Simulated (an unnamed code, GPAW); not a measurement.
**Polarisability and absorbance of two-dimensional MoI2O2 (model structure)**

Wanted: the polarisability per area and the absorbance of a MoI2O2 (model structure) sheet. The structure is a model built here, which may or may not match a known phase. The cell is first relaxed with the unnamed code.

Method: DFT, PBE, plane-wave PAW (GPAW data sets), scalar-relativistic, RPA, optical limit, in GPAW 26.7.0.

Report form: the programs' logs are mostly left out.

## 1. Set-up

The cell holds 5 atoms: 2 I, 1 Mo and 2 O. Cell: a = 3.701 Å, b = 3.856 Å, c = 34.355 Å, α = 90.0°, β = 90.0°, γ = 90.0°. All W replaced by Mo in a single layer of WI2O2. Vacuum lies along c. The height across the vacuum is the one that the program set for its solve, not the one typed.

## 2. Relaxation

Spectra hang on bond lengths, so the cell is first brought to its minimum.

This step: DFT, PBE, plane-wave PAW, default files, scalar-relativistic, relaxation (unnamed code).

input.yaml

```yaml
crystal:
  lattice:
    - [3.70121734, 0.0, 0.0]
    - [0.0, 3.85574741, 0.0]
    - [0.0, 0.0, 21.34500075]
  atoms:
    - { symbol: I, position: [0.0, 0.0, 0.62362897] }
    - { symbol: I, position: [0.0, 0.0, 0.37637103] }
    - { symbol: Mo, position: [0.0, 0.0, 0.5] }
    - { symbol: O, position: [0.5, 0.0, 0.5] }
    - { symbol: O, position: [0.0, 0.5, 0.5] }
  periodic: [true, true, false]
kpoints:
  mp_grid: { grid: [6, 6, 1] }
scf:
  occupations: { method: fermi_dirac, width: 0.05 }
hamiltonian:
  xc: pbe
output:
  forces: true
  stress: true
relax:
  f_tol: 0.02
  max_steps: 50
  cell: {}
```

The run is started by

```bash
$ dft run input.yaml --threads 1 --pin off --max-ram 4096MiB --backend cpu --events-out ev --progress --plain --runs-dir out
```

Run time: 1.8 min. Hardware: 1 thread of Intel Xeon Platinum 8488C (Sapphire Rapids), shared host; peak memory 0.78 GiB.

With the open boundary the program solves in a cell lengthened to 34.4 Å along the normal; volumes below are of that cell.

Step by step:

| step | energy less that of the first step (eV) | largest force component (eV/Å) | volume (Å³) |
| --- | --- | --- | --- |
| 1 | 0.0000 | 1.0153 | 490.29 |
| 2 | -0.1281 | 0.5154 | 496.25 |
| 3 | -0.1768 | 0.1563 | 495.94 |
| 4 | -0.1811 | 0.0002 | 497.38 |
| 5 | -0.1818 | 0.0010 | 496.22 |
| 6* | -0.1848 | 0.0010 | 496.22 |
| 7 | -0.1847 | 0.0000 | 496.49 |
| 8* | -0.1848 | 0.0000 | 496.49 |

Relaxation steps marked * repeat the geometry before them on a plane-wave basis chosen anew for their cell, so energy and pressure can jump there.

The run keeps the 8 symmetry operations that it works with, so distortions that break them were not tested.

| cell as run | before | after | change |
| --- | --- | --- | --- |
| a (Å) | 3.701 | 3.801 | +2.7 % |
| b (Å) | 3.856 | 3.802 | -1.4 % |

The atoms that moved most (Å, along periodic axes as changes of fractional coordinates times the final cell, across vacuum about the mean position):

| atom | dx | dy | dz | length |
| --- | --- | --- | --- | --- |
| I2 | 0.000 | 0.000 | -0.101 | 0.101 |
| I1 | 0.000 | 0.000 | 0.101 | 0.101 |

The relaxed structure:

```xyz
5
Lattice="3.8015 0.0000 0.0000 0.0000 3.8016 0.0000 0.0000 0.0000 34.3554" Properties=species:S:1:pos:R:3
I     0.0000    0.0000   13.4126
I     0.0000    0.0000    7.9324
Mo    0.0000    0.0000   10.6725
O     1.9007    0.0000   10.6725
O     0.0000    1.9008   10.6725
```

## 3. Ground state

The self-consistent density comes first; it also tells whether there is a gap, which decides the occupations and the need for a Drude term.

This step: DFT, PBE, plane-wave PAW (GPAW data sets), scalar-relativistic, ground state (GPAW 26.7.0).

The cell differs from the one that the last finished run ended in (c 34.355 → 21.345 Å).

gs.py

```python
from ase import Atoms
from ase.dft.bandgap import bandgap
from gpaw import GPAW, PW, FermiDirac

atoms = Atoms(['I', 'I', 'Mo', 'O', 'O'],
              cell=[[3.801528766467, 0.000000000000, 0.000000000000],
                    [0.000000000000, 3.801528766467, 0.000000000000],
                    [0.000000000000, 0.000000000000, 21.345000750000]],
              scaled_positions=[[1.000000000000, 1.000000000000, 0.628373438000],
                                [0.000000000000, 0.000000000000, 0.371626562000],
                                [1.000000000000, 0.000000000000, 0.500000000000],
                                [0.500000000000, 0.000000000000, 0.500000000000],
                                [1.000000000000, 0.500000000000, 0.500000000000]],
              pbc=[True, True, False])
atoms.calc = GPAW(mode=PW(450), xc='PBE', kpts={'size': (6, 6, 1), 'gamma': True},
                  occupations=FermiDirac(0.05), maxiter=150, txt='gs.txt')
print('energy (eV)', atoms.get_potential_energy())
print('Fermi level (eV)', atoms.calc.get_fermi_level())
print('valence electrons', atoms.calc.get_number_of_electrons())
print('gap (eV)', bandgap(atoms.calc, output=None)[0])
print('direct gap (eV)', bandgap(atoms.calc, direct=True, output=None)[0])
atoms.calc.write('gs.gpw')
```

The run is started by

```bash
$ OMP_NUM_THREADS=1 python gs.py
```

Numbers from this step:

| Item | Value |
| --- | --- |
| energy | -28.49 eV |
| Fermi energy | -1.626 eV |
| electrons | 40 |

There are states at the Fermi level within the smearing, so the occupations stay smeared and the carriers get a Drude term.

## 4. Bands for the response

The response needs many more empty bands than the density does.

This step: DFT, PBE, plane-wave PAW (GPAW data sets), scalar-relativistic, bands at fixed density (GPAW 26.7.0).

nscf.py

```python
from ase.dft.bandgap import bandgap
from gpaw import GPAW, FermiDirac

calc = GPAW('gs.gpw').fixed_density(kpts={'size': (18, 18, 1), 'gamma': True}, nbands=80, convergence={'bands': 74},
                                    occupations=FermiDirac(0.05), txt='nscf.txt')
print('gap (eV)', bandgap(calc, output=None)[0])
print('direct gap (eV)', bandgap(calc, direct=True, output=None)[0])
print('top band over the Fermi level (eV)', min(calc.get_eigenvalues(kpt=k)[73] for k in range(len(calc.get_ibz_k_points()))) - calc.get_fermi_level())
calc.write('full.gpw', mode='all')
```

The run is started by

```bash
$ OMP_NUM_THREADS=1 python nscf.py
```

## 5. Dielectric function, RPA

Local fields let the induced charge screen the field inside the cell, which as a rule lowers ε, most along directions where the density is uneven.

This step: DFT, PBE, plane-wave PAW (GPAW data sets), scalar-relativistic, RPA, optical limit (GPAW 26.7.0).

df.py

```python
from gpaw.response.df import DielectricFunction

df = DielectricFunction('full.gpw', frequencies={'type': 'nonlinear', 'domega0': 0.03, 'omega2': 8},
                        ecut=80,
                        eta=0.2,
                        nbands=74,
                        truncation='2D',
                        rate=0.05,
                        txt='df.txt')
for direction in ['x', 'y', 'z']:
    df.get_polarizability(xc='RPA', direction=direction, filename=f'df_{direction}.csv')
```

The run is started by

```bash
$ OMP_NUM_THREADS=1 python df.py
```

Read-outs, printed or worked out from the files:

* strongest absorbance peak: 1.316 eV
* peak absorbance: 14.97 %

The absorbance of the free sheet, E ∥ x or y has structure finer than the step of the table below, so its rows give means over 1 eV, whole bins alone (the curve runs from 0.305 to 18.6 eV). Peaks (eV: height): 1.3: 15.0, 9.2: 11.6, 15.1: 9.86.

The absorbance of the free sheet, E ∥ x or y by photon energy; means over each step:

| photon energy (eV) | absorbance of the free sheet, E ∥ x or y (%) |
| --- | --- |
| 1 | 7.05 |
| 2 | 6.16 |
| 3 | 3.21 |
| 4 | 3.71 |
| 5 | 3.73 |
| 6 | 4.47 |
| 7 | 5.49 |
| 8 | 9.19 |
| 9 | 11.2 |
| 10 | 10.5 |
| 11 | 8.53 |
| 12 | 6.82 |
| 13 | 7.09 |
| 14 | 8.59 |
| 15 | 9.23 |
| 16 | 8.04 |
| 17 | 7.33 |
| 18 | 6.92 |

Table of Im polarisability per area by photon energy; read off at these points:

| photon energy (eV) | E ∥ x or y (Å) | E ∥ z (Å) |
| --- | --- | --- |
| 0.50 | 4.20 | 0.00178 |
| 1.00 | 8.91 | 0.00614 |
| 1.28 | 21.4 | 0.00897 |
| 1.50 | 13.4 | 0.0107 |
| 2.00 | 4.51 | 0.0244 |
| 2.50 | 2.33 | 0.0172 |
| 3.00 | 1.80 | 0.0105 |
| 3.50 | 1.56 | 0.0139 |
| 4.00 | 1.52 | 0.0251 |
| 4.50 | 1.56 | 0.0316 |
| 5.00 | 1.11 | 0.0306 |
| 5.50 | 1.27 | 0.0312 |
| 6.00 | 1.28 | 0.0699 |
| 6.50 | 1.06 | 0.144 |
| 7.00 | 1.27 | 0.296 |
| 7.50 | 1.59 | 0.366 |
| 8.00 | 2.06 | 0.205 |
| 8.50 | 2.26 | 0.190 |
| 9.00 | 2.22 | 0.196 |
| 9.50 | 2.08 | 0.266 |
| 10.00 | 1.78 | 0.280 |
| 10.50 | 1.68 | 0.327 |
| 11.00 | 1.30 | 0.335 |
| 11.50 | 1.15 | 0.348 |
| 12.00 | 0.922 | 0.338 |
| 12.50 | 0.824 | 0.372 |
| 13.00 | 0.951 | 0.502 |
| 13.50 | 0.981 | 0.586 |
| 14.00 | 1.08 | 0.625 |
| 14.50 | 1.06 | 0.606 |
| 15.00 | 1.13 | 0.603 |
| 15.50 | 0.954 | 0.566 |
| 16.00 | 0.867 | 0.592 |
| 16.50 | 0.775 | 0.708 |
| 17.00 | 0.732 | 0.805 |
| 17.50 | 0.678 | 0.867 |
| 18.00 | 0.637 | 0.958 |
| 18.50 | 0.651 | 1.00 |

The Re polarisability per area by photon energy:

| photon energy (eV) | E ∥ x or y (Å) | E ∥ z (Å) |
| --- | --- | --- |
| 0.5 | -0.224 | 0.553 |
| 1.0 | 13.2 | 0.557 |
| 1.5 | -5.41 | 0.562 |
| 2.0 | -4.63 | 0.559 |
| 2.5 | -1.81 | 0.549 |
| 3.0 | -0.694 | 0.567 |
| 3.5 | -0.0432 | 0.584 |
| 4.0 | 0.264 | 0.600 |
| 4.5 | 0.177 | 0.610 |
| 5.0 | 0.366 | 0.630 |
| 5.5 | 0.707 | 0.669 |
| 6.0 | 0.460 | 0.731 |
| 6.5 | 0.756 | 0.776 |
| 7.0 | 1.18 | 0.768 |
| 7.5 | 1.05 | 0.589 |
| 8.0 | 1.06 | 0.527 |
| 8.5 | 0.549 | 0.612 |
| 9.0 | 0.211 | 0.639 |
| 9.5 | -0.205 | 0.677 |
| 10.0 | -0.396 | 0.668 |
| 10.5 | -0.623 | 0.637 |
| 11.0 | -0.629 | 0.651 |
| 11.5 | -0.526 | 0.663 |
| 12.0 | -0.538 | 0.657 |
| 12.5 | -0.300 | 0.750 |
| 13.0 | -0.163 | 0.755 |
| 13.5 | -0.173 | 0.713 |
| 14.0 | -0.269 | 0.601 |
| 14.5 | -0.314 | 0.573 |
| 15.0 | -0.373 | 0.540 |
| 15.5 | -0.574 | 0.561 |
| 16.0 | -0.535 | 0.639 |
| 16.5 | -0.556 | 0.656 |
| 17.0 | -0.520 | 0.613 |
| 17.5 | -0.548 | 0.579 |
| 18.0 | -0.494 | 0.534 |
| 18.5 | -0.529 | 0.495 |

## 6. Outcome

* strongest absorbance peak: 1.32 eV
* peak absorbance: 15.0 %

At this level (PBE, RPA) the MoI2O2 sheet is metallic or nearly so and absorbs 3.9 % of green light at normal incidence. In the base run the highest peak of the absorbance, the carriers’ rise at the lowest energies apart, is 15.0 % of normally incident light, at 1.32 eV (E ∥ x, up to 19 eV). The carriers' damping of 0.05 eV is typed, not computed; it shapes the response at the lowest energies. The run has no spin polarisation; magnetic order or correlation, untested here, could change the spectrum. Spin-orbit coupling is left out although heavy atoms are present. The sum runs over mesh points, so small or evenly spaced maxima can still be ripples of the mesh. The curves end at 19 eV, about where the summed bands run out. GPAW gives the polarisability directly, with the Coulomb interaction cut off across the sheet. In this version of GPAW the matrix elements of the optical limit are incomplete, which can lower ε − 1 by up to a tenth where first-row anions or d states rule, and shift it by more in d metals. GPAW's carrier term has the form −ωp²/(ω + i·rate)², which damps like twice the rate and fails at low energy, so the curves leave the lowest energies out.

[Machine, clock and banner lines and Python warnings are left out of the logs.]

[Logs are printed without paths, hosts, clocks, repeated set-up lines and the standing remarks that a program may print on its own settings, such as how far it seeks lower states.]

[Hosts, paths, dates, database ids (printed as entryN), source tags and the programs' standing remarks are cut or masked in the printed files.]
